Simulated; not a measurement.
# Where V_F puts its levels in the gap of MgF2 (P4_2/mnm)

Aim: at which Fermi levels does V_F in MgF2 (P4_2/mnm) change its charge? The model is a cell of 36 host atoms with 1 F taken out.

Calculated with an electronic-structure code; place-levels on PBEsol runs: charge-transition levels and formation energies with image-charge correction and potential alignment at the atomic sites; PAW set soft_1.

**1. The starting structure**

The cell holds 35 atoms: 12 Mg and 23 F. Its edges and angles: a = 6.561 Å, b = 6.561 Å, c = 9.191 Å, α = 90.0°, β = 90.0°, γ = 90.0°. It derives from MgF2 (space group P4_2/mnm). Nearest the centre at fractional (0.500, 0.303, 0.500): Mg14 at 1.99 Å, Mg16 at 2.00 Å, Mg27 at 2.00 Å, F20 at 2.58 Å, F17 at 2.82 Å, F22 at 2.82 Å, F28 at 2.82 Å, F33 at 2.82 Å.

Screening for the image-charge correction: ε∞ = (2.03, 2.03, 2.06), ε0 = (5.73, 5.73, 4.84), from a response run on this crystal (DFPT, PBEsol) at that run's own cell.

The cell's shortest repeat is 6.6 Å.

**2. Charge states**

Levels follow from differences of total energies between charge states, each relaxed by itself.

Each atom starts 0.05 Å or so off its site in a random direction: a symmetric start keeps its symmetry, and would miss off-centre moves and Jahn–Teller distortions. Forces are taken at one point at (¼, ¼, ¼). The cell holds 1 electron more than the neutral one, with a uniform background that keeps it neutral on the whole.

The sampling was tested on the host first: at the k-points planned (1x1x1 shifted 0.25 0.25 0.25) its energy lies 0.000 eV an atom from the dense-mesh value, under the bound of 0.02 eV set for this test; that bounds the host's error, not the defect's.

One of the inputs; charge, spin and start change from state to state.

The input, qm1.relax/input.yaml:

```yaml
crystal:
  lattice:
    - [4.63936861, 4.63936861, 0.0]
    - [-4.63936861, 4.63936861, 0.0]
    - [0.0, 0.0, 9.19092355]
  atoms:
    - { symbol: Mg, position: [0.0, 0.5, 0.16666667] }
    - { symbol: Mg, position: [0.5, 0.0, 0.16666667] }
    - { symbol: Mg, position: [0.0, 0.0, 0.0] }
    - { symbol: Mg, position: [0.5, 0.5, 0.0] }
    - { symbol: F, position: [0.19653738, 0.5, 0.0] }
    - { symbol: F, position: [0.69653738, 0.0, 0.0] }
    - { symbol: F, position: [0.0, 0.19653738, 0.16666667] }
    - { symbol: F, position: [0.5, 0.69653738, 0.16666667] }
    - { symbol: F, position: [0.30346262, 0.0, 0.0] }
    - { symbol: F, position: [0.80346262, 0.5, 0.0] }
    - { symbol: F, position: [0.0, 0.80346262, 0.16666667] }
    - { symbol: F, position: [0.5, 0.30346262, 0.16666667] }
    - { symbol: Mg, position: [0.0, 0.5, 0.5] }
    - { symbol: Mg, position: [0.5, 0.0, 0.5] }
    - { symbol: Mg, position: [0.0, 0.0, 0.33333333] }
    - { symbol: Mg, position: [0.5, 0.5, 0.33333333] }
    - { symbol: F, position: [0.19653738, 0.5, 0.33333333] }
    - { symbol: F, position: [0.69653738, 0.0, 0.33333333] }
    - { symbol: F, position: [0.0, 0.19653738, 0.5] }
    - { symbol: F, position: [0.5, 0.69653738, 0.5] }
    - { symbol: F, position: [0.30346262, 0.0, 0.33333333] }
    - { symbol: F, position: [0.80346262, 0.5, 0.33333333] }
    - { symbol: F, position: [0.0, 0.80346262, 0.5] }
    - { symbol: Mg, position: [0.0, 0.5, 0.83333333] }
    - { symbol: Mg, position: [0.5, 0.0, 0.83333333] }
    - { symbol: Mg, position: [0.0, 0.0, 0.66666667] }
    - { symbol: Mg, position: [0.5, 0.5, 0.66666667] }
    - { symbol: F, position: [0.19653738, 0.5, 0.66666667] }
    - { symbol: F, position: [0.69653738, 0.0, 0.66666667] }
    - { symbol: F, position: [0.0, 0.19653738, 0.83333333] }
    - { symbol: F, position: [0.5, 0.69653738, 0.83333333] }
    - { symbol: F, position: [0.30346262, 0.0, 0.66666667] }
    - { symbol: F, position: [0.80346262, 0.5, 0.66666667] }
    - { symbol: F, position: [0.0, 0.80346262, 0.83333333] }
    - { symbol: F, position: [0.5, 0.30346262, 0.83333333] }
  host:
    repeats: [1, 1, 3]
    atoms:
      - { symbol: Mg, position: [0.0, 0.5, 0.5] }
      - { symbol: Mg, position: [0.5, 0.0, 0.5] }
      # ... 10 more atoms of the perfect host
total_charge: -1
basis:
  ecutwfc: 420
  xc_grid: 2
hamiltonian:
  xc: pbesol
  pseudopotentials: { kind: paw, paw: { folder: soft_1 }, xc_functional: pbe }
kpoints:
  mp_grid: { grid: [1, 1, 1], shift: [0.25, 0.25, 0.25] }
scf:
  occupations: { method: fixed }
  max_iter: 80
output:
  forces: true
  charged_corrections:
    epsilon: [2.03, 2.03, 2.06]
    static_epsilon: [5.73, 5.73, 4.84]
    defect_position: [0.5, 0.303463, 0.5]
relax:
  f_tol: 0.02
  max_steps: 80
  random_displacement: { amplitude: 0.05, seed: 1210 }
checkpoint:
  write: "../qm1.relax.run"
  compress: false
  write_wavefunctions: true
  write_every: 100000
```

On the command line:

```bash
> dft run input.yaml --threads 4 --pin off --max-ram 7536MiB --backend cpu --events-out ev --progress --plain --runs-dir out
```

The relaxed structure is kept and the sampling changed to a 2×2×2 shifted mesh.

The run of this state that the levels use, under PBEsol:

The input, qm1.point/input.yaml:

```yaml
crystal:
  checkpoint: "../qm1.relax.run"
  host: checkpoint
total_charge: -1
basis:
  ecutwfc: 420
  xc_grid: 2
hamiltonian:
  xc: pbesol
  pseudopotentials: { kind: paw, paw: { folder: soft_1 }, xc_functional: pbe }
kpoints:
  mp_grid: { grid: [2, 2, 2], shift: [0.5, 0.5, 0.5] }
scf:
  occupations: { method: fermi_dirac, width: 0.01 }
  max_iter: 80
output:
  forces: true
  eigenvalues: true
  charged_corrections:
    epsilon: [2.03, 2.03, 2.06]
    static_epsilon: [5.73, 5.73, 4.84]
    defect_position: [0.5, 0.303463, 0.5]
  eigenstates: { localisation: true }
  populations: true
  band_densities: [{ bands: [v1, v1] }, { bands: [c1, c1] }]
  write_density: true
  write_potential: true
  volumetric_format: npy
checkpoint:
  read: "../qm1.relax.run"
  write: "../qm1.point.run"
  compress: false
  write_wavefunctions: false
  write_every: 100000
```

Relaxations under PBEsol at one point at (¼, ¼, ¼); times on 4 threads of Arm Neoverse V1, shared host:

| charge | moment (μB) | occupations | outcome | steps | largest displacement against the far atoms (Å) | time |
| --- | --- | --- | --- | --- | --- | --- |
| −1 | 0 | fixed | converged | 6 | 0.26 | 15 s |
| 0 | 1 | fixed | converged | 4 | 0.02 | 21 s |
| +1 | 0 | fixed | converged | 4 | 0.33 | 12 s |

Single points under PBEsol at a 2×2×2 shifted mesh; times on 4 threads of Arm Neoverse V1, shared host:

| charge | moment (μB) | occupations | outcome | time |
| --- | --- | --- | --- | --- |
| −1 | 0 | fermi-dirac | converged | 15 s |
| 0 | 1 | fermi-dirac | converged | 33 s |
| +1 | 0 | fermi-dirac | converged | 14 s |

Distances (Å) from the ideal centre to the nearest atoms after relaxation with PBEsol:

| charge | moment (μB) | 1. | 2. | 3. | 4. | 5. | 6. |
| --- | --- | --- | --- | --- | --- | --- | --- |
| −1 | 0 | Mg 1.74 | Mg 1.86 | Mg 1.87 | F 2.70 | F 2.87 | F 2.88 |
| 0 | 1 | Mg 2.00 | Mg 2.01 | Mg 2.01 | F 2.56 | F 2.82 | F 2.82 |
| +1 | 0 | Mg 2.20 | Mg 2.22 | Mg 2.30 | F 2.32 | F 2.75 | F 2.76 |

**3. Levels against the band edges, PBEsol**

A charged cell interacts with its images and the background, and its potential has another zero than the host's. place-levels removes the first by a point-charge model, screened by the static dielectric constant since the ions have relaxed around the charge, and the second by comparing potentials at atoms far from the defect.

The host is a run of the defect-free crystal in the same cutoffs, grids and k-points, so that basis and sampling errors cancel in part in the differences. Its band edges come from a run of the primitive cell that searches the zone for them. Chemical potentials are energies per atom of F (F2 molecule), run with the same functional and cutoff.

The input, levels.point.yaml:

```yaml
host:
  run: host.point.run
  levels_from: { run: edges.point.run }
states: [qm1.point.run, q0_M1.point.run, qp1.point.run]
geometry_from:
  qm1.point.run: qm1.relax.run
  q0_M1.point.run: q0_M1.relax.run
  qp1.point.run: qp1.relax.run
  host.point.run: host.relax.run
chemical_potentials:
  F:
    energy: -797.650638
    dataset: "<sha256 of the dataset>"
epsilon: [2.03, 2.03, 2.06]
static_epsilon: [5.73, 5.73, 4.84]
vertical:
  - { from: qm1.point.run, to: qm1.point_neutral.run }
  - { from: qp1.point.run, to: qp1.point_neutral.run }
```

On the command line:

```bash
> dft place-levels levels.point.yaml -- --threads 4 --pin off --max-ram 7536MiB
```

Numbers of over 12 decimals in the logs are rounded to 6 here.

Output:

```text
[... repeated set-up lines and file paths are left out, and long positions are rounded to six places ...]
(+1/0) 5.140 eV above the valence edge, 1.747 eV under the conduction edge
(0/-1) 6.466 eV above the valence edge, 0.421 eV under the conduction edge
formation energy of charge +1: +1.641 eV with the Fermi level at the valence edge
formation energy of charge 0: +6.781 eV with the Fermi level at the valence edge
formation energy of charge -1: +13.248 eV with the Fermi level at the valence edge
vertical -1 to 0: no energy, since no alignment is typed
  the change from vertical[0].from (qm1.point.run) to vertical[0].to (qm1.point_neutral.run): by its potential at epsilon [2.03, 2.03, 2.06] it stands at 0.500 0.307 0.501, with an rms radius of about 1.8 Å (0.9 1.0 1.1 Å across the planes of the cell's [...]
vertical +1 to 0: no energy, since no alignment is typed
  the change from vertical[1].from (qp1.point.run) to vertical[1].to (qp1.point_neutral.run): by its potential at epsilon [2.03, 2.03, 2.06] it stands at 0.501 0.307 0.499, with an rms radius of about 2.1 Å (1.0 1.2 1.4 Å across the planes of the cell's [...]
  edges by pbesol of host.levels_from (edges.point.run), its mesh sampled to repeats of 27.57 Å (the valence edge +0.162 eV and the conduction edge -0.926 eV from those of the host's own run), gap 6.887 eV; the host is sampled to repeats of 18.56 Å
  the defect's cells are sampled to repeats of 18.56 Å, like sampling
  charge +1: -41418.3011 eV with its correction of +0.417 eV, at epsilon [5.73, 5.73, 4.84], aligned at sites: -0.0630 eV, mean over 21 atomic sites at or beyond 3.28 Å from the defect at [0.5000, 0.3035, 0.5000], with +0.107751 for the charge's moments and [...]
  charge 0: +0.000 eV for its dipole among its images, +0.000 omitted
  charge -1: -41402.2845 eV with its correction of +0.698 eV, at epsilon [5.73, 5.73, 4.84], aligned at sites: -0.2176 eV, mean over 21 atomic sites at or beyond 3.28 Å from the defect at [0.5000, 0.3035, 0.5000], with -0.068363 for the charge's moments and [...]
  of states[2] (qp1.point.run): it parts from the run at its places by a charge that spreads by about 1.2 Å along one vector (1.1 Å or more is wide), by its potential at epsilon [2.03, 2.03, 2.06], taken for that of held ions (one typed too small widens it), [...]
  of states[1] (q0_M1.point.run): stability_check_not_made
  of states[0] (qm1.point.run): its alignment with the host at atomic sites is doubtful: the mean over the far sites moves by -0.1042 eV from their farther parts to their nearer, more than 0.05 eV. [...]
  of vertical[0].from (qm1.point.run): its displacements don't fall off away from the defect: farther atoms stand 0.025 Å off the host's places. [...]
  of vertical[0].to (qm1.point_neutral.run): its displacements don't fall off away from the defect: farther atoms stand 0.025 Å off the host's places. [...]
  of vertical[1].from (qp1.point.run): its displacements don't fall off away from the defect: farther atoms stand 0.029 Å off the host's places. [...]
  of vertical[1].to (qp1.point_neutral.run): its displacements don't fall off away from the defect: farther atoms stand 0.029 Å off the host's places. [...]
```

It took 0.31 s on 4 threads of Arm Neoverse V1, shared host.

Levels between the charges placed, in eV above the valence top:

|  | gap (eV) | (+1/0) | (0/−1) |
| --- | --- | --- | --- |
| PBEsol | 6.89 | 5.14 | 6.47 |

Corrections by state:

| charge | moment (μB) | image terms and alignment (eV) | band filling (eV) | ε used | over the lowest of its charge, as the program ranks them, band filling apart (eV) |
| --- | --- | --- | --- | --- | --- |
| +1 | 0.0 | 0.417 | - | principal values (4.84, 5.73, 5.73) | 0.000 |
| 0 | 1.0 | 0.000 | - | - | 0.000 |
| −1 | 0.0 | 0.698 | - | principal values (4.84, 5.73, 5.73) | 0.000 |

The charged structures listed were also run neutral, and place-levels reads from each pair, by the potential or the spins, how wide the charge is by which they differ; that can be the carrier of either run.

| charge | rms radius (Å) | spread where it is widest against the cell (Å) | wide from (Å) | reading |
| --- | --- | --- | --- | --- |
| +1 | 2.1 | 1.22 | 1.14 | wide |
| −1 | 1.8 | 1.01 | 1.14 | narrow |

The neutral runs of these pairs need not share the spin of the lowest neutral state, and very wide values only mean spread over the cell.

From the program's caveats on the states, each cut to its opening words:

- charge +1: it parts from the run at its places by a charge that spreads by about 1.2 Å along one vector (1.1 Å or more is wide), by its potential at epsilon [2.03, 2.03, [...]
- charge +1: its alignment with the host at atomic sites is doubtful: the mean over the far sites moves by +0.0519 eV from their farther parts to their nearer, more than [...]
- charge +1: the far atoms show a dipole or second moment of the defect's charge, for which the correction takes or leaves out 0.108 eV: further moments aren't read, and [...]
- charge +1: its displacements don't fall off away from the defect: farther atoms stand 0.029 Å off the host's places
- charge 0 (1 μB): flagged: stability check not made
- charge −1: its alignment with the host at atomic sites is doubtful: the mean over the far sites moves by -0.1042 eV from their farther parts to their nearer, more than [...]
- charge −1: the far atoms show a dipole or second moment of the defect's charge, for which the correction takes or leaves out 0.068 eV: further moments aren't read, and [...]
- charge −1: its displacements don't fall off away from the defect: farther atoms stand 0.025 Å off the host's places

The host's formation energy from the elements is -3.531 eV per atom; it sets how far the chemical potentials can move.

Limit set by the element alone; other compounds of these elements are not counted. Chemical potentials from the elements' reference states: F 0.00 eV, Mg -10.59 eV. Formation energy by charge state (F-rich; gap 6.89 eV):

| charge | at valence top (eV) | at conduction bottom (eV) | correction included (eV) |
| --- | --- | --- | --- |
| +1 | 1.64 | 8.53 | 0.42 |
| 0 | 6.78 | 6.78 | 0.00 |
| −1 | 13.25 | 6.36 | 0.70 |

(Fermi level (eV), lowest formation energy (eV)): (0.00, 1.64), (0.63, 2.27), (1.25, 2.89), (1.88, 3.52), (2.50, 4.14), (3.13, 4.77), (3.76, 5.40), (4.38, 6.03), (5.01, 6.65), (5.64, 6.78), (6.26, 6.78), (6.89, 6.36)

Limit set by the element alone; other compounds of these elements are not counted. Chemical potentials from the elements' reference states: Mg 0.00 eV, F -5.30 eV. Formation energies (Mg-rich), with the Fermi level at the valence top and at the conduction bottom (gap 6.89 eV):

| charge | at valence top (eV) | at conduction bottom (eV) | correction included (eV) |
| --- | --- | --- | --- |
| +1 | -3.66 | 3.23 | 0.42 |
| 0 | 1.48 | 1.48 | 0.00 |
| −1 | 7.95 | 1.06 | 0.70 |

| Fermi level (eV) | lowest formation energy (eV) |
| --- | --- |
| 0.00 | -3.66 |
| 0.63 | -3.03 |
| 1.25 | -2.40 |
| 1.88 | -1.78 |
| 2.50 | -1.15 |
| 3.13 | -0.53 |
| 3.76 | 0.10 |
| 4.38 | 0.73 |
| 5.01 | 1.36 |
| 5.64 | 1.48 |
| 6.26 | 1.48 |
| 6.89 | 1.06 |

**4. The same at the relaxations' own k-points**

The relaxations' own energies give the levels at their sampling, for comparison.

The input, levels.relax_mesh.yaml:

```yaml
host:
  run: host.relax.run
  levels_from: { run: edges.relax.run }
states: [qm1.relax.run, q0_M1.relax.run, qp1.relax.run]
chemical_potentials:
  F:
    energy: -797.650638
    dataset: "<sha256 of the dataset>"
```

On the command line:

```bash
> dft place-levels levels.relax_mesh.yaml -- --threads 4 --pin off --max-ram 7536MiB
```

Output:

```text
(+1/0) 5.140 eV above the valence edge, 1.747 eV under the conduction edge
(0/-1) 6.466 eV above the valence edge, 0.421 eV under the conduction edge
formation energy of charge +1: +1.641 eV with the Fermi level at the valence edge
formation energy of charge 0: +6.781 eV with the Fermi level at the valence edge
formation energy of charge -1: +13.248 eV with the Fermi level at the valence edge
  edges by pbesol of host.levels_from (edges.relax.run), its mesh sampled to repeats of 27.57 Å (the valence edge +0.162 eV and the conduction edge -0.926 eV from those of the host's own run), gap 6.887 eV; the host is sampled to repeats of 9.28 Å
[... the lines on each state left out ...]
```

It took 0.12 s on 4 threads.

Levels between neighbouring charges, in eV above the valence top:

|  | gap (eV) | (+1/0) | (0/−1) |
| --- | --- | --- | --- |
| one point at (¼, ¼, ¼) | 6.89 | 5.14 | 6.47 |
| a 2×2×2 shifted mesh | 6.89 | 5.14 | 6.47 |

Going from one point at (¼, ¼, ¼) to a 2×2×2 shifted mesh moves the levels that carry no band-filling term by up to 0.00 eV and formation energies against the elements by up to 0.00 eV.

**5. Summary of results**

| Property | Result |
| --- | --- |
| gap of the host | 6.89 eV (PBEsol) |
| level (plus 1/0) | 5.14 eV above the valence top |
| level (0/minus 1) | 6.47 eV above the valence top |
| lowest of the charges placed, just above the valence top (0.02 eV) | +1 |
| lowest of the charges placed, just below the conduction bottom (0.02 eV) | −1 |
| lowest formation energy at mid-gap of the charges run, F-rich | 5.08 eV |
| lowest formation energy at mid-gap of the charges run, Mg-rich | -0.21 eV |

In words: Of the charges placed (−1, 0 and +1), the lowest changes at 5.14 eV (+1/0) and 6.47 eV (0/−1) above the valence top, in a gap of 6.89 eV. (0/−1) lies nearer to a band edge than the share of the finite-size correction in it (0.70 eV), and that correction holds for a localised charge alone. Charges above +1 and below −1 were not placed, so these runs say nothing of levels that involve them. States placed: +1 at 0 μB; 0 at 1 μB; −1 at 0 μB. Other spin states or structures, where not listed, weren't placed. Going from one point at (¼, ¼, ¼) to a 2×2×2 shifted mesh moves the levels that carry no band-filling term by up to 0.00 eV and formation energies against the elements by up to 0.00 eV. The program doubts the alignment of potentials for at least one state, a sign that the cell is small. Limits: the images are only 6.6 Å apart; PBEsol makes the gap too small and tends to spread out bound carriers; where a gas molecule sets a chemical potential or the host's formation energy, its binding is uncorrected.

[Logs are printed without paths, hosts, clocks, repeated set-up lines and the standing remarks that a program may print on its own settings, such as how far it seeks lower states.]

[Hosts, paths, dates, database ids (printed as entryN), source tags and the programs' standing remarks are cut or masked in the printed files.]

[Where a table of states has a column of steps, it counts the stored structures, which are thinned; the runs took as many ionic steps or more.]

[A defect's name tells the site on which it was built; relaxed atoms can leave that site.]

[For some hosts the program warned that the k-mesh of the response run may be too coarse for force constants and the static dielectric constant; such warnings are not shown here.]
